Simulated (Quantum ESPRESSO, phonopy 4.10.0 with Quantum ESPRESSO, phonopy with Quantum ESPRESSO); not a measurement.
# KF (Carobbiite): linear response and finite displacements, part 2 of 2

Aim: phonons of KF (Carobbiite) by perturbation theory and by displaced supercells.

Quantum ESPRESSO 7.5; DFT PBE, scalar-relativistic, plane waves, GBRV ultrasoft pseudopotentials.

So far. Step 9 (Modes with the sum rule): The rule moves no optical mode by more than 0.1 cm⁻¹. Step 12 (Modes along a direction of q (1 0 0)): The field moves one mode, from 170 to 305 cm⁻¹; the others stay. The relaxed cell has a = 5.398 Å (conventional setting).

**16. Force constants by phonopy**

Forces over shifts give the constants, and symmetry fills in the rest; only wavevectors that fit the supercell are exact.

This step: DFT PBE, scalar-relativistic, plane waves, GBRV ultrasoft pseudopotentials (phonopy 4.10.0 with Quantum ESPRESSO 7.5).

phonons.py

```python
import numpy as np
from ase.io import read
from phonopy import Phonopy
from phonopy.structure.atoms import PhonopyAtoms

cell = PhonopyAtoms(symbols=['K', 'F'],
                    cell=[[-2.69908669, 0.0, 2.69908669], [0.0, 2.69908669, 2.69908669], [-2.69908669, 2.69908669, 0.0]],
                    scaled_positions=[[0.0, 0.0, 0.0], [0.5, 0.5, 0.5]])
ph = Phonopy(cell, supercell_matrix=np.diag([2, 2, 2]), primitive_matrix=np.eye(3))
ph.generate_displacements(distance=0.02)
n = len(ph.supercells_with_displacements)
print('displaced supercells:', n, 'of', len(ph.supercell), 'atoms')
forces = np.array([read(f'disp-{i + 1:03d}.out', format='espresso-out').get_forces() for i in range(n)])
ph.forces = forces - forces.mean(axis=1, keepdims=True)
ph.produce_force_constants()
ph.symmetrize_force_constants()
ph.run_mesh([2, 2, 2], is_gamma_center=True)
m = ph.get_mesh_dict()
for q, w, f in zip(m['qpoints'], m['weights'], m['frequencies']):
    print('q', np.round(q, 4), 'weight', w, 'THz', np.round(f, 3))
ph.run_mesh([15, 15, 15], is_gamma_center=True)
ph.run_thermal_properties(temperatures=[100, 300, 600, 900], cutoff_frequency=0.05)
for t, F, S, C in zip(*ph.thermal_properties.thermal_properties):
    print(f'T {t:.0f} K  F {F:.3f} kJ/mol  S {S:.3f} J/K/mol  Cv {C:.3f} J/K/mol')
```

Run with:

```console
python phonons.py
```

Read from the output:

```yaml
mean_frequency: 154.8 cm⁻¹
debye_temperature_second_moment: 303 K
logarithmic_mean_frequency: 145.8 cm⁻¹
lowest_mode_on_the_q_mesh_acoustic_ones_at_the_zone_centre_apart: 90.33 cm⁻¹
zero_point_energy_per_atom: 28.8 meV
vibrational_entropy_at_300_k: 34.49 J/(mol atoms K)
```

No LO-TO term; unit eigenvectors of the mass-weighted matrix. Modes at Γ, with each element's share of the kinetic energy:

```
mode  frequency (cm⁻¹)  symmetry  K %  F %
   1               0.0       T1u   67   33
   2               0.0       T1u   67   33
   3               0.0       T1u   67   33
   4             170.4       T1u   33   67
   5             170.4       T1u   33   67
   6             170.4       T1u   33   67
```

Frequencies (cm⁻¹) at each irreducible wavevector; negative means imaginary. Frequencies by wavevector:

| q (fractions) | star | mode 1 | mode 2 | mode 3 | mode 4 | mode 5 | mode 6 |
| --- | --- | --- | --- | --- | --- | --- | --- |
| 0 0 0 | 1 | 0 | 0 | 0 | 170.4 | 170.4 | 170.4 |
| -0.5 0 0 | 4 | 106.5 | 106.5 | 159.1 | 159.1 | 189.7 | 249.5 |
| -0.5 -0.5 0 | 3 | 90.33 | 90.33 | 165.2 | 178.4 | 178.4 | 196.3 |

Phonopy, LO-TO term from ph.x's tensors. The phonon branches at the labelled points (cm⁻¹):

```csv
point,branch 1,branch 2,branch 3,branch 4,branch 5,branch 6
Γ,0,0,0,170,170,305
halfway,70,70,132,179,179,255
X,90,90,165,178,178,196
halfway,92,107,161,176,182,196
U,97,139,149,169,191,194
jump to K,97,139,149,169,191,194
halfway,84,91,132,154,184,268
Γ,0,0,0,170,170,305
halfway,74,74,118,166,166,286
L,106,106,159,159,190,250
halfway,107,120,164,168,179,223
W,128,134,134,171,190,190
halfway,105,109,157,176,183,195
X,90,90,165,178,178,196
```

Phonopy on the run's constants, 19x19x19 mesh, Gaussian sigma 2.4 cm-1. The phonon density of states by wavenumber; read off at these points; values in 1/cm⁻¹/cell:

```csv
wavenumber (cm⁻¹),F,K
-10.0,0,0
0.0,2.0e-5,4.8e-5
10.0,5.7e-6,5.7e-6
20.0,1.4e-4,2.9e-4
30.0,5.4e-4,0.00116
40.0,6.4e-4,0.00145
50.0,0.00112,0.00261
60.0,0.00163,0.00421
70.0,0.00260,0.00734
80.0,0.0038,0.0120
90.0,0.00733,0.0251
92.6,0.00851,0.0301
100.0,0.00801,0.0412
105.1,0.0067,0.0558
110.0,0.00449,0.0378
120.0,0.00335,0.0221
130.0,0.00290,0.0151
140.0,0.00203,0.00919
150.0,0.0164,0.0237
155.4,0.0342,0.0279
160.0,0.0423,0.0251
170.0,0.0529,0.0268
180.0,0.0504,0.0242
190.0,0.0215,0.00555
200.0,0.0146,6.1e-4
210.0,0.0119,5.3e-4
220.0,0.0106,7.5e-4
230.0,0.00992,0.00101
240.0,0.00929,0.00122
250.0,0.00851,0.00153
260.0,0.00657,0.00182
270.0,0.00547,0.00188
280.0,0.00371,0.00145
290.0,0.00252,0.00110
300.0,0.00133,6.2e-4
310.0,4.3e-6,2.9e-6
```

Harmonic thermodynamic functions per atom, summed over the density of states scaled to three modes an atom; melting is ignored. Thermodynamic functions:

| T (K) | F_vib (meV/atom) | S (J/mol-atom/K) | C_V (J/mol-atom/K) |
| --- | --- | --- | --- |
| 0 | 28.8 | 0 | 0 |
| 50 | 28.4 | 2.953 | 7.23 |
| 100 | 24.75 | 11.3 | 16.7 |
| 200 | 5.38 | 25.12 | 22.34 |
| 300 | -25.79 | 34.49 | 23.73 |
| 400 | -65.27 | 41.4 | 24.25 |
| 500 | -111.1 | 46.84 | 24.49 |
| 600 | -162 | 51.31 | 24.63 |
| 700 | -217.2 | 55.12 | 24.71 |
| 800 | -276.1 | 58.42 | 24.77 |
| 900 | -338.2 | 61.34 | 24.8 |
| 1000 | -403.1 | 63.96 | 24.83 |

The path and the densities of states were interpolated afterwards from the same force constants, with ph.x's ε∞ and Born charges for the LO-TO term.

**17. The two compared: QE ph.x and QE displaced cells**

Numbers from this step:

| Property | Result |
| --- | --- |
| root-mean-square difference | 0.09 cm⁻¹ |
| largest difference | 0.19 cm⁻¹ |
| root-mean-square difference on the path | 0.1 cm⁻¹ |
| largest difference on the path | 0.2 cm⁻¹ |

The 12 of 15 modes that differ most. Frequencies side by side:

```csv
q (reciprocal lattice),mode,QE ph.x (cm⁻¹),QE displaced cells (cm⁻¹)
0 0 0,4,170.4,170.4
0 0 0,5,170.4,170.4
0 0 -0.5,3,159.2,159.1
0 0 -0.5,4,159.2,159.1
0 0 -0.5,5,189.6,189.7
0 0 -0.5,6,249.6,249.5
0 -0.5 -0.5,1,90.37,90.33
0 -0.5 -0.5,2,90.37,90.33
0 -0.5 -0.5,3,165.1,165.2
0 -0.5 -0.5,4,178.5,178.4
0 -0.5 -0.5,5,178.5,178.4
0 -0.5 -0.5,6,196.5,196.3
```

The two runs side by side. Further quantities:

```csv
quantity,QE ph.x,QE displaced cells
"CPU time (s, shared host)",230,450
```

The interpolated bands of the two lie on top of each other.

At the solved wavevectors the largest difference (acoustic modes at Γ apart) is 0.08 % of the highest mode.

**18. Results**

```json
{"space group after relaxation": "Fm-3m", "volume per atom": "19.7 Å³", "gap on the k-mesh": "6.02 eV", "highest optical zone-centre mode (no LO-TO term)": "170.4 cm⁻¹", "highest mode moved by the LO-TO term": "304.6 cm⁻¹", "mean high-frequency dielectric constant": "1.96", "largest Born charge in size (third of the trace)": "1.13 e", "mean static dielectric constant": "6.26", "q mesh": "2×2×2", "lowest mode on the q mesh (acoustic ones at the zone centre apart)": "90.4 cm⁻¹", "zero-point energy per atom": "28.8 meV", "heat capacity at 300 K": "23.7 J/(mol atoms K)", "vibrational entropy at 300 K": "34.4 J/(mol atoms K)", "imaginary modes on the q mesh": "none"}
```

What this shows: QE ph.x and QE displaced cells agree to 0.19 cm⁻¹ (0.08 % of the highest mode compared) on all solved modes but the acoustic ones at Γ, without the LO-TO term. KF (Carobbiite) is dynamically stable on the 2×2×2 mesh; its spectrum reaches 305 cm⁻¹. At the PBE level the optical modes of KF (Carobbiite) at the zone centre (no LO-TO term) lie at 170 cm⁻¹. Along the directions run, the highest mode that the macroscopic field moves lies at 305 cm⁻¹. Lattice motion raises the mean dielectric constant from 1.960 to 6.260. The Born charge of F is -1.132 e against a formal charge of -1, somewhat above it. The Lyddane-Sachs-Teller relation holds: (ωLO/ωTO)² is 3.19 and ε₀/ε∞ is 3.19. These are harmonic frequencies at zero temperature: anharmonic shifts and linewidths and thermal expansion are left out. The q mesh stands for a supercell only 7.6 Å across, so branches between the solved wavevectors are rough.

Measured cost of this study's runs, whether or not they are used above (PBE, KF, cutoff 45 Ry), on shared hosts:

| program | run | atoms | k-mesh | q-mesh | supercell | hardware | runs | wall time |
| --- | --- | --- | --- | --- | --- | --- | --- | --- |
| Quantum ESPRESSO's pw.x | SCF | 2 | 6×6×6 | – | – | 2 MPI ranks of Arm Neoverse V2 | 2 | 2.8 to 3.5 s each |
| Quantum ESPRESSO's pw.x | cell relaxation | 2 | 6×6×6 | – | – | 2 MPI ranks of Arm Neoverse V2 | 1 | 18 s |
| Quantum ESPRESSO's ph.x | phonons by linear response | 2 | 6×6×6 | 2×2×2 | – | 2 MPI ranks of Arm Neoverse V2 | 1 | 1.8 min |
| Quantum ESPRESSO's q2r.x | real-space force constants | 2 | 6×6×6 | 2×2×2 | – | 1 thread of Arm Neoverse V2 | 1 | 0.48 s |
| Quantum ESPRESSO's matdyn.x | phonon dispersion | 2 | 6×6×6 | 2×2×2 | – | 1 thread of Arm Neoverse V2 | 2 | 0.51 to 0.53 s each |
| Quantum ESPRESSO's matdyn.x | phonon density of states | 2 | 6×6×6 | 2×2×2 | – | 1 thread of Arm Neoverse V2 | 1 | 2.2 s |
| Quantum ESPRESSO's dynmat.x | zone-centre modes, IR and Raman | 2 | 6×6×6 | – | – | 1 thread of Arm Neoverse V2 | 3 | 0.47 s each |
| Quantum ESPRESSO's pw.x | SCF | 16 in the unit cell | 3×3×3 | – | 2×2×2 | 1 thread of Arm Neoverse V2 | 2 | 3.6 to 3.9 min each |

Each time is that of one step. Some steps read the files of earlier runs, which need not all be listed here.

[Host names and launcher messages were left out of these logs when they were recorded.]

[Logs are printed without paths, hosts, clocks, repeated set-up lines and the standing remarks that a program may print on its own settings, such as how far it seeks lower states.]

[Hosts, paths, dates, database ids (printed as entryN), source tags and the programs' standing remarks are cut or masked in the printed files.]
